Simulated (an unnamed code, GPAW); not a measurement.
# Te2Mo (model structure) sheet: optical absorption

A sheet has no bulk dielectric constant, so the results for Te2Mo (model structure) are given per area. The cell was made here by substitution or stacking, whether or not such a phase is known. The cell is first relaxed with the unnamed code.

Method: DFT, LDA, plane-wave PAW (GPAW data sets), scalar-relativistic, RPA, optical limit, in GPAW 26.7.0.

Report form: the programs' logs are mostly left out.

### Step 1. The structure

The cell holds 3 atoms: 2 Te and 1 Mo. Cell: a = 3.594 Å, b = 3.594 Å, c = 30.959 Å, α = 90.0°, β = 90.0°, γ = 120.0°. All Se replaced by Te in a single layer of MoSe2. Vacuum lies along c. The height across the vacuum is the one that the program set for its solve, not the one typed.

### Step 2. Relaxation

Spectra hang on bond lengths, so the cell is first brought to its minimum.

This step: DFT, LDA, plane-wave PAW, default files, scalar-relativistic, relaxation (unnamed code).

Contents of input.yaml:

```yaml
crystal:
  lattice:
    - [3.5941655863, -2.9e-09, 0.0]
    - [-1.7970827907, 3.1126387046, 0.0]
    - [0.0, 0.0, 19.30763106]
  atoms:
    - { symbol: Te, position: [0.3333333333, 0.6666666667, 0.59274755] }
    - { symbol: Te, position: [0.3333333333, 0.6666666667, 0.40734783] }
    - { symbol: Mo, position: [0.0, 0.0, 0.50004769] }
  periodic: [true, true, false]
kpoints:
  mp_grid: { grid: [7, 7, 1] }
scf:
  occupations: { method: fermi_dirac, width: 0.05 }
hamiltonian:
  xc: lda
output:
  forces: true
  stress: true
  write_density: true
  write_potential: true
  elf: true
  volumetric_format: npy
relax:
  f_tol: 0.02
  max_steps: 50
  cell: {}
```

Launch:

```sh
$ dft run input.yaml --threads 1 --pin off --max-ram 4096MiB --backend cpu --events-out ev --progress --plain --runs-dir out
```

Elapsed: 47 s, on 1 thread of Arm Neoverse V2, shared host; peak memory 0.43 GiB.

With the open boundary the program solves in a cell lengthened to 31.0 Å along the normal; volumes below are of that cell.

The steps of the relaxation:

| step | energy less that of the first step (eV) | largest force component (eV/Å) | volume (Å³) |
| --- | --- | --- | --- |
| 1 | 0.0000 | 0.5774 | 346.35 |
| 2 | 0.0311 | 1.6156 | 319.43 |
| 3 | -0.0974 | 0.1802 | 333.11 |
| 4 | -0.1190 | 0.0446 | 319.52 |
| 5 | -0.1204 | 0.0262 | 322.54 |
| 6 | -0.1204 | 0.0027 | 322.28 |
| 7* | -0.1193 | 0.0026 | 322.28 |

Relaxation steps marked * repeat the geometry before them on a plane-wave basis chosen anew for their cell, so energy and pressure can jump there. Relaxation step 2 was tried and not accepted.

The run keeps the 12 symmetry operations that it works with, so distortions that break them were not tested.

| cell as run | before | after | change |
| --- | --- | --- | --- |
| a (Å) | 3.594 | 3.467 | -3.5 % |
| b (Å) | 3.594 | 3.467 | -3.5 % |

The relaxed structure:

```
Te Mo
1.0
     3.46699    0.00000    0.00000
    -1.73350    3.00250    0.00000
     0.00000    0.00000   30.95926
Te Mo
2 1
Direct
  0.33333 0.66667 0.36983
  0.33333 0.66667 0.25388
  0.00000 0.00000 0.31185
```

The relaxation ends with a largest force component of 0.0026 eV/Å.

### Step 3. Ground state

First the ground state: is it a metal or has it a gap?

This step: DFT, LDA, plane-wave PAW (GPAW data sets), scalar-relativistic, ground state (GPAW 26.7.0).

The cell differs from the one that the last finished run ended in (c 30.959 → 19.308 Å).

Contents of gs.py:

```python
from ase import Atoms
from ase.dft.bandgap import bandgap
from gpaw import GPAW, PW, FermiDirac

atoms = Atoms(['Te', 'Te', 'Mo'],
              cell=[[3.466992351270, -0.000000002814, 0.000000000000],
                    [-1.733496173198, 3.002503452333, 0.000000000000],
                    [0.000000000000, 0.000000000000, 19.307631060000]],
              scaled_positions=[[0.333333333333, 0.666666666667, 0.592962583900],
                                [0.333333333333, 0.666666666667, 0.407037416100],
                                [0.000000000000, 0.000000000000, 0.500000000000]],
              pbc=[True, True, False])
atoms.calc = GPAW(mode=PW(400), xc='LDA', kpts={'size': (7, 7, 1), 'gamma': True},
                  occupations=FermiDirac(0.05), maxiter=150, txt='gs.txt')
print('energy (eV)', atoms.get_potential_energy())
print('Fermi level (eV)', atoms.calc.get_fermi_level())
print('valence electrons', atoms.calc.get_number_of_electrons())
print('gap (eV)', bandgap(atoms.calc, output=None)[0])
print('direct gap (eV)', bandgap(atoms.calc, direct=True, output=None)[0])
atoms.calc.write('gs.gpw')
```

Launch:

```sh
$ OMP_NUM_THREADS=1 python gs.py
```

This step gave:

- energy: -21.02 eV
- Fermi energy: 0.2265 eV
- gap on the k-mesh: 1.532 eV
- direct gap on the mesh: 1.538 eV
- electrons: 26

There is a gap, 1.53 eV on this mesh (points off the mesh can give less), so no carriers' term is needed.

### Step 4. Bands for the response

The response needs many more empty bands than the density does.

This step: DFT, LDA, plane-wave PAW (GPAW data sets), scalar-relativistic, bands at fixed density (GPAW 26.7.0).

Contents of nscf.py:

```python
from ase.dft.bandgap import bandgap
from gpaw import GPAW, FermiDirac

calc = GPAW('gs.gpw').fixed_density(kpts={'size': (24, 24, 1), 'gamma': True}, nbands=54, convergence={'bands': 48},
                                    occupations=FermiDirac(0.001), txt='nscf.txt')
print('gap (eV)', bandgap(calc, output=None)[0])
print('direct gap (eV)', bandgap(calc, direct=True, output=None)[0])
print('top band over the Fermi level (eV)', min(calc.get_eigenvalues(kpt=k)[47] for k in range(len(calc.get_ibz_k_points()))) - calc.get_fermi_level())
calc.write('full.gpw', mode='all')
```

Launch:

```sh
$ OMP_NUM_THREADS=1 python nscf.py
```

This step gave:

| Item | Value |
| --- | --- |
| gap on the k-mesh | 1.227 eV |
| direct gap on the mesh | 1.227 eV |

### Step 5. Dielectric function, RPA

Transitions between filled and empty bands, summed over the zone, give the optical response, so mesh, band count and broadening shape it.

The induced potential is part of this response.

This step: DFT, LDA, plane-wave PAW (GPAW data sets), scalar-relativistic, RPA, optical limit (GPAW 26.7.0).

Contents of df.py:

```python
from gpaw.response.df import DielectricFunction

df = DielectricFunction('full.gpw', frequencies={'type': 'nonlinear', 'domega0': 0.03, 'omega2': 8},
                        ecut=80,
                        eta=0.15,
                        nbands=48,
                        truncation='2D',
                        txt='df.txt')
for direction in ['x', 'z']:
    df.get_polarizability(xc='RPA', direction=direction, filename=f'df_{direction}.csv')
```

Launch:

```sh
$ OMP_NUM_THREADS=1 python df.py
```

This step gave:

| Property | Result |
| --- | --- |
| static polarisability along x | 9.064 Å |
| strongest absorbance peak | 3.442 eV |
| peak absorbance | 19.01 % |

Some rows of df_x.csv (energy; Re and Im without local fields; Re and Im with them):

```text
0.000000, 9.795231, 0.000000, 9.064086, 0.000000
0.460735, 10.156645, 0.259343, 9.374732, 0.221078
0.943989, 11.707589, 0.942996, 10.676058, 0.761845
1.451455, 13.823618, 5.231045, 12.824469, 3.921580
1.984998, 5.292865, 8.603256, 5.888776, 9.826484
2.546682, 8.202039, 7.911597, 7.484180, 7.557373
3.138794, 3.626757, 12.047613, 3.728426, 11.519273
3.763875, -1.252260, 9.575262, -1.358452, 8.782566
4.424758, -0.368724, 6.961685, -0.391896, 6.148938
5.124608, -3.326712, 7.234278, -2.345805, 7.044856
5.866977, -2.745148, 2.322219, -2.748796, 2.465958
6.655862, -1.156430, 2.137041, -1.241258, 2.155330
7.495775, -0.100954, 1.797768, -0.456123, 1.638763
8.391833, 0.029988, 3.431921, -0.038585, 2.838517
9.349861, -1.955304, 2.545257, -1.698747, 2.464708
10.376517, -1.879628, 1.575098, -1.745049, 1.500149
11.479449, -1.509506, 1.261516, -1.369679, 1.193700
12.667487, -1.373952, 0.981459, -1.181551, 0.907833
13.950874, -1.256922, 0.657743, -1.100717, 0.662886
```

The absorbance of the free sheet, E ∥ x has structure finer than the step of the table below, so its rows give means over 0.5 eV, whole bins alone (the curve runs from 0 to 15.0 eV). Peaks (eV: height): 1.88: 12.3, 3.43: 19.0, 5.08: 18.5, 8.64: 15.1.

Values under the direct gap are tails of Lorentzian lines. The absorbance of the free sheet, E ∥ x by photon energy; means over each step:

photon energy (eV), absorbance of the free sheet, E ∥ x (%) and a bar:
```
      0.5        0.1 
      1.0        0.7 #
      1.5        4.7 #######
      2.0       10.5 #################
      2.5       10.7 #################
      3.0       17.0 ###########################
      3.5       18.6 ##############################
      4.0       15.1 ########################
      4.5       15.4 #########################
      5.0       17.6 ############################
      5.5       13.4 ######################
      6.0        8.5 ##############
      6.5        8.1 #############
      7.0        8.0 #############
      7.5        7.5 ############
      8.0       10.7 #################
      8.5       13.9 ######################
      9.0       14.8 ########################
      9.5       12.7 ####################
     10.0       11.0 ##################
     10.5        8.7 ##############
     11.0        7.5 ############
     11.5        7.8 ############
     12.0        6.6 ###########
     12.5        6.9 ###########
     13.0        6.4 ##########
     13.5        6.0 ##########
     14.0        5.4 #########
     14.5        4.6 #######
```

Values under the direct gap are tails of Lorentzian lines. The Im polarisability per area by photon energy; read off at these points:

| photon energy (eV) | E ∥ x (Å) | E ∥ z (Å) |
| --- | --- | --- |
| 0.00 | 0 | 0 |
| 0.50 | 0.246 | 3.4e-4 |
| 1.00 | 0.908 | 7.2e-4 |
| 1.50 | 4.40 | 0.00123 |
| 1.84 | 11.8 | 0.00201 |
| 2.00 | 9.52 | 0.00264 |
| 2.50 | 7.30 | 0.00580 |
| 3.00 | 10.8 | 0.0120 |
| 3.14 | 11.5 | 0.0112 |
| 3.50 | 10.6 | 0.0122 |
| 4.00 | 6.81 | 0.0164 |
| 4.50 | 6.24 | 0.0170 |
| 5.00 | 6.99 | 0.0212 |
| 5.08 | 7.13 | 0.0237 |
| 5.50 | 4.48 | 0.0642 |
| 6.00 | 2.42 | 0.0611 |
| 6.50 | 2.06 | 0.0752 |
| 7.00 | 2.00 | 0.0761 |
| 7.50 | 1.64 | 0.0690 |
| 8.00 | 2.43 | 0.0932 |
| 8.50 | 3.11 | 0.0954 |
| 8.64 | 3.26 | 0.0949 |
| 9.00 | 3.10 | 0.101 |
| 9.50 | 2.35 | 0.106 |
| 10.00 | 1.98 | 0.146 |
| 10.50 | 1.45 | 0.150 |
| 11.00 | 1.16 | 0.128 |
| 11.50 | 1.18 | 0.138 |
| 12.00 | 0.913 | 0.193 |
| 12.50 | 0.963 | 0.195 |
| 13.00 | 0.830 | 0.174 |
| 13.50 | 0.756 | 0.243 |
| 14.00 | 0.641 | 0.272 |
| 14.50 | 0.521 | 0.279 |

Re polarisability per area against photon energy:

| photon energy (eV) | E ∥ x (Å) | E ∥ z (Å) |
| --- | --- | --- |
| 0.0 | 9.06 | 0.463 |
| 0.5 | 9.43 | 0.464 |
| 1.0 | 10.9 | 0.465 |
| 1.5 | 13.1 | 0.469 |
| 2.0 | 5.78 | 0.473 |
| 2.5 | 7.38 | 0.480 |
| 3.0 | 5.40 | 0.482 |
| 3.5 | 0.605 | 0.488 |
| 4.0 | -1.25 | 0.498 |
| 4.5 | -0.181 | 0.502 |
| 5.0 | -1.29 | 0.525 |
| 5.5 | -3.81 | 0.534 |
| 6.0 | -2.23 | 0.520 |
| 6.5 | -1.42 | 0.527 |
| 7.0 | -1.28 | 0.521 |
| 7.5 | -0.448 | 0.535 |
| 8.0 | -0.0950 | 0.550 |
| 8.5 | -0.189 | 0.538 |
| 9.0 | -1.22 | 0.545 |
| 9.5 | -1.53 | 0.575 |
| 10.0 | -1.87 | 0.597 |
| 10.5 | -1.70 | 0.550 |
| 11.0 | -1.41 | 0.571 |
| 11.5 | -1.37 | 0.623 |
| 12.0 | -1.25 | 0.631 |
| 12.5 | -1.17 | 0.613 |
| 13.0 | -1.18 | 0.655 |
| 13.5 | -1.13 | 0.689 |
| 14.0 | -1.10 | 0.660 |
| 14.5 | -0.996 | 0.675 |

### Step 6. What came out

```
static polarisability along x : 9.06 Å
strongest absorbance peak     : 3.44 eV
peak absorbance               : 19.0 %
```

In words: At this level (LDA, RPA) the Te2Mo sheet has a static in-plane polarisability of 9.06 Å and absorbs 8.7 % of green light at normal incidence. In the base run the highest peak of the absorbance is 19.0 % of normally incident light, at 3.44 eV (E ∥ x, up to 15 eV). On the mesh the gap is 1.23 eV and the least direct gap 1.23 eV. Excitons and phonon-assisted transitions are missing; LDA gaps are as a rule too small, which pulls the onset down and the polarisability up. Spin-orbit coupling is left out although heavy atoms are present. The sum runs over mesh points, so small or evenly spaced maxima can still be ripples of the mesh. GPAW gives the polarisability directly, with the Coulomb interaction cut off across the sheet. In this version of GPAW the matrix elements of the optical limit are incomplete, which can lower ε − 1 by up to a tenth where first-row anions or d states rule, and shift it by more in d metals. Besides steps told in other documents, this task had 1 step that the program refused or didn't finish; those not told in a step above aren't shown.

[Machine, clock and banner lines and Python warnings are left out of the logs.]

[Logs are printed without paths, hosts, clocks, repeated set-up lines and the standing remarks that a program may print on its own settings, such as how far it seeks lower states.]

[Hosts, paths, dates, database ids (printed as entryN), source tags and the programs' standing remarks are cut or masked in the printed files.]
